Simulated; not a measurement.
# KTaO3 (Pm-3m): V_K, q = +1, part 2 of 2

Wanted: the geometry of V_K at charge +1 in KTaO3 (Pm-3m), and the states that it brings. We take a cell of 40 host atoms with 1 K taken out.

Plane-wave PAW DFT, LDA; relaxation and single points of a defect supercell at fixed charge in a uniform background.

So far: Starting point; Relaxation, LDA.

## Step 3: Single point

Level of this step: plane-wave PAW DFT, LDA; single point of a charged defect supercell on the structure relaxed with LDA.

This run also reports how far each state near the gap is spread.

File qp1.point/input.yaml:

```yaml
crystal:
  checkpoint: "../qp1.relax.run"
  host: checkpoint
total_charge: 1
basis:
  ecutwfc: 420
  xc_grid: 2
hamiltonian:
  xc: lda
kpoints:
  mp_grid: { grid: [1, 1, 1], shift: [0.25, 0.25, 0.25] }
scf:
  occupations: { method: fixed }
  max_iter: 60
output:
  forces: true
  eigenvalues: true
  charged_corrections:
    epsilon: 5.45
    static_epsilon: 231.95
    defect_position: [0.25, 0.25, 0.25]
  eigenstates: { localisation: true }
  populations: true
  band_densities: [{ bands: [v1, v1] }, { bands: [c1, c1] }]
  write_density: true
  write_potential: true
  volumetric_format: npy
  elf: true
checkpoint:
  write: "../qp1.point.run"
  compress: false
  write_wavefunctions: false
  write_every: 100000
```

Started as:

```sh
$ dft run input.yaml --threads 2 --pin off --max-ram 3768MiB --backend cpu --events-out ev --progress --plain --runs-dir out
```

Numbers of over 12 decimals in the logs are rounded to 6 here.

Log:

```text
[...]
crystal.checkpoint: the structure is that of <dir>, a `relax` run, at its step 5: its result, under lda at a charge of 1 e; 39 atoms read, 0 with a starting moment; no density is read with it (checkpoint.read); crystal.structure_sha256 for this input is
[...]
Crystal: 39 atoms, lattice volume = 493.780 Å³
Basis set: ecut = 420 eV, 9771 PW (Γ), exchange–correlation on 108×108×108 points (8 copies of the dense FFT grid, shifted against one another)
Bands: 194, of which v1, the nominal top of the filled ones, is band 155 counted from 1 (154 counted from 0)
Symmetry: 1 space group operations
[...]
k-points: 1
[...]
SCF iter   1: F=—  HF=-101315.665396 eV  |F-HF|=—  |Δ(HF+E_count)|=         —  Δρ=2.39e-2  dr2=2.82e0  ethr=1.77e-3  ⟨swp⟩=5.0  Hψ=680  notcnv=0  defer=36
[...]
SCF iter  29: F=-101314.973859 eV  HF=-101314.973859 eV  |F-HF|=4.57e-9  |Δ(HF+E_count)|=   1.11e-9  Δρ=1.32e-6  dr2=8.40e-9  ethr=3.23e-11  ⟨swp⟩=6.0  Hψ=919  notcnv=0
SCF 1 converged in 29 iterations: F = -101314.973859 eV  dr2 = 8.40e-9
[...]
SCF converged after 29 iterations
Free energy (F): -101314.973859 eV
[...]
Internal energy: -101314.973859 eV  (E = F + TS)
E sigma→0 (E₀):  -101314.973859 eV
Fermi energy:    7.858160 eV
[...]
--- Forces (eV/Å), atoms counted from 1 ---
  atom   1  Ta     0.01275549    -0.00607521    -0.00159014
  atom   2  O      0.00569476     0.00289901    -0.00587262
  atom   3  O     -0.00295123    -0.01511104    -0.00945682
  [... 3 atoms left out ...]
  atom   7  O     -0.00604244    -0.00401640     0.00302129
  [... 1 atom left out ...]
  atom   9  O     -0.01536081    -0.00531390     0.00719815
  [... 3 atoms left out ...]
  atom  13  O     -0.00358183     0.00378129     0.00759939
  atom  14  O     -0.00679296     0.00570415    -0.00060842
  [... 4 atoms left out ...]
  atom  19  O     -0.00146027    -0.00022981    -0.00578922
  [... 2 atoms left out ...]
  atom  22  O     -0.00218733     0.01000934    -0.00193443
  atom  23  O     -0.00260525    -0.00052282     0.00114992
  [... 3 atoms left out ...]
  atom  27  O      0.00411080     0.01293984     0.00282016
  [... 5 atoms left out ...]
  atom  33  O      0.00338054    -0.00019896     0.00363686
  [... 6 atoms left out ...]
  max |Σ_I F_I| component: 3.34e-5 eV/Å
--- Charged-cell corrections in eV (Makov–Payne, q = +1.000 e, ε = 5.450 of the electrons, 231.950 with the ions) ---
[...]
E_corr1          = +0.474226  (monopole, q²α_M/2εL)
  F Makov-Payne    = n/a  (the rows are of the electrons' constant alone; dft place-levels tells what screens the charge)
[...]
--- Band table (eV) ---
[...]
--- Löwdin populations: 39 sites ---
  site symbol       q [e]
     0     Ta     11.3627
     1      O      6.6573
     2      O      6.6567
  [... 3 atoms left out ...]
     6      O      6.6531
  [... 1 atom left out ...]
     8      O      6.6532
  [... 3 atoms left out ...]
    12      O      6.6535
    13      O      6.6537
  [... 4 atoms left out ...]
    18      O      6.6578
  [... 2 atoms left out ...]
    21      O      6.6533
    22      O      6.6527
  [... 3 atoms left out ...]
    26      O      6.6581
  [... 5 atoms left out ...]
    32      O      6.6581
  [... 6 atoms left out ...]
  spilling = 0.004813 (of n_electrons = 310.000000)
--- Band densities, each state counted as filled ---
  window                                       electrons  max residual (eV)  cut levels
  bands: [v1, v1]                               2.000000             2.7e-9           1
  bands: [c1, c1]                               2.000000             1.3e-6           0
```

It took 40 s on 2 threads of Arm Neoverse N1, shared host; peak memory 0.77 GiB; 77 s of CPU time.

From eigenstates.tsv, first k-point; energies on the run's zero. The participation number counts the atoms that a state is spread over, of 39; bands count from 0.

```csv
spin,band,energy (eV),occupation,participation,largest share on,share
both,149,7.157,2.00,23.3,O24,0.06
both,150,7.793,2.00,22.5,O32,0.07
both,151,7.793,2.00,22.5,O34,0.06
both,152,7.814,2.00,24.1,O17,0.05
both,153,7.858,2.00,24.3,O9,0.05
both,154,7.858,2.00,24.3,O38,0.05
both,155,7.866,0.00,24.5,O24,0.05
both,156,11.178,0.00,18.6,Ta1,0.08
both,157,11.271,0.00,19.3,Ta36,0.08
both,158,11.272,0.00,19.3,Ta36,0.08
both,159,11.315,0.00,18.4,Ta36,0.08
```

Under LDA at one point at (¼, ¼, ¼), the highest filled state is spread over 24 of 39 atoms, and the lowest empty one, 0.01 eV above it, is spread over 24 of 39 atoms.

Löwdin populations of the atoms near the centre, and their excess over far atoms of the same element, which can also hold differences between inequivalent host sites (the log counts sites from 0):

```csv
atom,distance from the centre (Å),electrons,excess
O13,2.81,6.654,-0.035
O14,2.82,6.654,-0.035
O7,2.82,6.653,-0.036
O22,2.82,6.653,-0.036
O9,2.82,6.653,-0.036
O23,2.83,6.653,-0.036
O33,2.83,6.658,-0.031
O19,2.83,6.658,-0.031
```

Smooth density of the highest filled band in the ac plane at fractional y = 0.250, through the centre, with atoms of O and K within 0.45 Å of it.

Ten steps, logarithmic in the rise over the least value, from '_' (0.00 Å⁻³) to '@' (0.14 Å⁻³), each cell a mean:
```
%%**--..________::++##@@%%++::______..==##@@
**==::__________..--++##**==..______..--++##
--..______________..::----::..________..--==
..____________________....______________....
____________________________________________
____________________________________________
____________________________________________
::..________________..::::..__________....::
++--..____________::--++++--..________::==++
##++--..________..==**@@%%++::______..--**%%
@@##==..________--**%%@@@@++::______..--##@@
@@%%==..______..--**@@%%**--..________::++##
**++--..________::==****==::__________..--++
--::..__________..::----..______________..::
____________________..______________________
____________________________________________
____________________________________________
____________________________________________
::....____________........________________..
++==--..________..--====--..____________::--
%%##==..________::++%%##++--..________..==**
@@%%++::________--**@@@@##++::______..--**%%
```
Columns run along a (7.9 Å), rows up along c (7.9 Å). Atoms in or near the plane, at fractional coordinates: O at (0.00, 0.00), K at (0.25, 0.75), O at (0.00, 0.50), K at (0.75, 0.25), O at (0.50, 0.00), K at (0.75, 0.75), O at (0.50, 0.50).

Smooth density of the lowest empty band in the ac plane at fractional y = 0.250, through the centre, with atoms of O and K within 0.45 Å of it.

Ten steps, logarithmic in the rise over the least value, from '_' (0.00 Å⁻³) to '@' (0.14 Å⁻³), each cell a mean:
```
@@%%++::________::==++@@@@**::________::--++
##**==..____________--####==::____________--
----::..____________..----::..____________::
....__________________....__________________
____________________________________________
____________________________________________
____________________________________________
..______________....::..______________..::::
==..____________::==++==..____________::==**
##--..__________--**%%##::..________..--##@@
@@##==..________--**@@%%##==..______..--##@@
@@%%++::________..::--@@%%++::________..--++
##**==..____________::****==..____________==
----::______________..----::..____________::
....________________________________________
____________________________________________
____________________________________________
____________________________________________
..________________..::..______________....::
==..____________::==++==..____________::==++
**::..__________--**%%##--..________..--**%%
%%**==..______..--##@@@@##==..______..--##@@
```
Columns run along a (7.9 Å), rows up along c (7.9 Å). Atoms in or near the plane, at fractional coordinates: O at (0.00, 0.00), K at (0.25, 0.75), O at (0.00, 0.50), K at (0.75, 0.25), O at (0.50, 0.00), K at (0.75, 0.75), O at (0.50, 0.50).

Valence density in the ac plane at fractional y = 0.250, through the centre, with atoms of O and K within 0.45 Å of it. It is the smooth field of the valence electrons, not physical close to the nuclei.

Ten even steps from '0' (0.0 e/Å³) to '9' (7.1 e/Å³), each cell a mean:
```
7300000001574100000026
2100000000121000000002
0000000000000000000000
0000132100000001321000
0001355200000013552000
0001455300000014553000
0000243100000002431000
0000011000000000110000
1000000000010000000001
5200000001352000000014
9410000002795100000027
7300000001573000000015
2100000000121000000001
0000000000000000000000
0000000000000001321000
0000000000000013552000
0000000000000014553000
0000000000000002431000
0000000000000000110000
0000000000010000000000
4200000001342000000013
9400000002795100000027
```
Columns run along a (7.9 Å), rows up along c (7.9 Å). Atoms in or near the plane, at fractional coordinates: O at (0.00, 0.00), K at (0.25, 0.75), O at (0.00, 0.50), K at (0.75, 0.25), O at (0.50, 0.00), K at (0.75, 0.75), O at (0.50, 0.50).

From the caveats of place-levels on the LDA run of this state at one point at (¼, ¼, ¼), each cut to its opening words:

- charge +1: how wide its charge is, is not read beside other atoms or cores, and a band state would take no correction
- charge +1: its alignment with the host at atomic sites is doubtful: the mean over the far sites moves by -0.0779 eV from their farther parts to their nearer, more than [...]

## Step 4: Results

| Quantity | Value |
| --- | --- |
| charge | +1 |
| total moment | none, the run has no spin polarisation |
| energy over the lowest state of this charge, uncorrected | 0.07 eV |
| energy gained in the first finished relaxation of this state as set up | 1.15 eV, from the randomly displaced start |
| largest displacement from the ideal sites | 0.04 Å |
| atoms nearest to the centre | O 2.81, O 2.82, O 2.82, O 2.82, O 2.82, O 2.83, O 2.83, O 2.83, O 2.83, O 2.83, O 2.83, O 2.84 Å |
| highest filled state at the first k-point | spread over 24 of 39 atoms |
| lowest empty state at the first k-point | 0.01 eV above it, spread over 24 of 39 atoms |

What this shows: At charge +1 the cell relaxes by 1.15 eV from its start (a figure that depends in part on that start) in its first finished relaxation; after the last one (LDA) atoms stand up to 0.04 Å from the ideal sites; at the first k-point the highest filled state is spread over 24 of 39 atoms and the lowest empty one lies 0.01 eV above it. place-levels (LDA) holds charge +1 at 2 μB (lowest) and 0 μB (0.07 eV over the lowest), and puts (+1/0) at 0.00 eV (with band filling) above the valence top, with a gap of 2.14 eV. Another run of this charge, with another spin or start, lies 0.07 eV lower under LDA at one point at (¼, ¼, ¼), a margin that sampling or further relaxation can turn. The energy fell by 1.146 eV from the randomly displaced start; against the sites as typed, O19 ends farthest off, by 0.04 Å, once the mean shift is taken out. Keep in mind: one k-point off the zone centre stands for the whole zone; the images are only 7.9 Å apart; the static dielectric constant is over ten times the electronic one, which points to a soft mode and may be far too large; LDA makes the gap too small and tends to spread out bound carriers; spin–orbit coupling, which can matter with heavy atoms, is left out.

[Logs are printed without paths, hosts, clocks, repeated set-up lines and the standing remarks that a program may print on its own settings, such as how far it seeks lower states.]

[Hosts, paths, dates, database ids (printed as entryN), source tags and the programs' standing remarks are cut or masked in the printed files.]

[A defect's name tells the site on which it was built; relaxed atoms can leave that site.]

[For some hosts the program warned that the k-mesh of the response run may be too coarse for force constants and the static dielectric constant; such warnings are not shown here.]
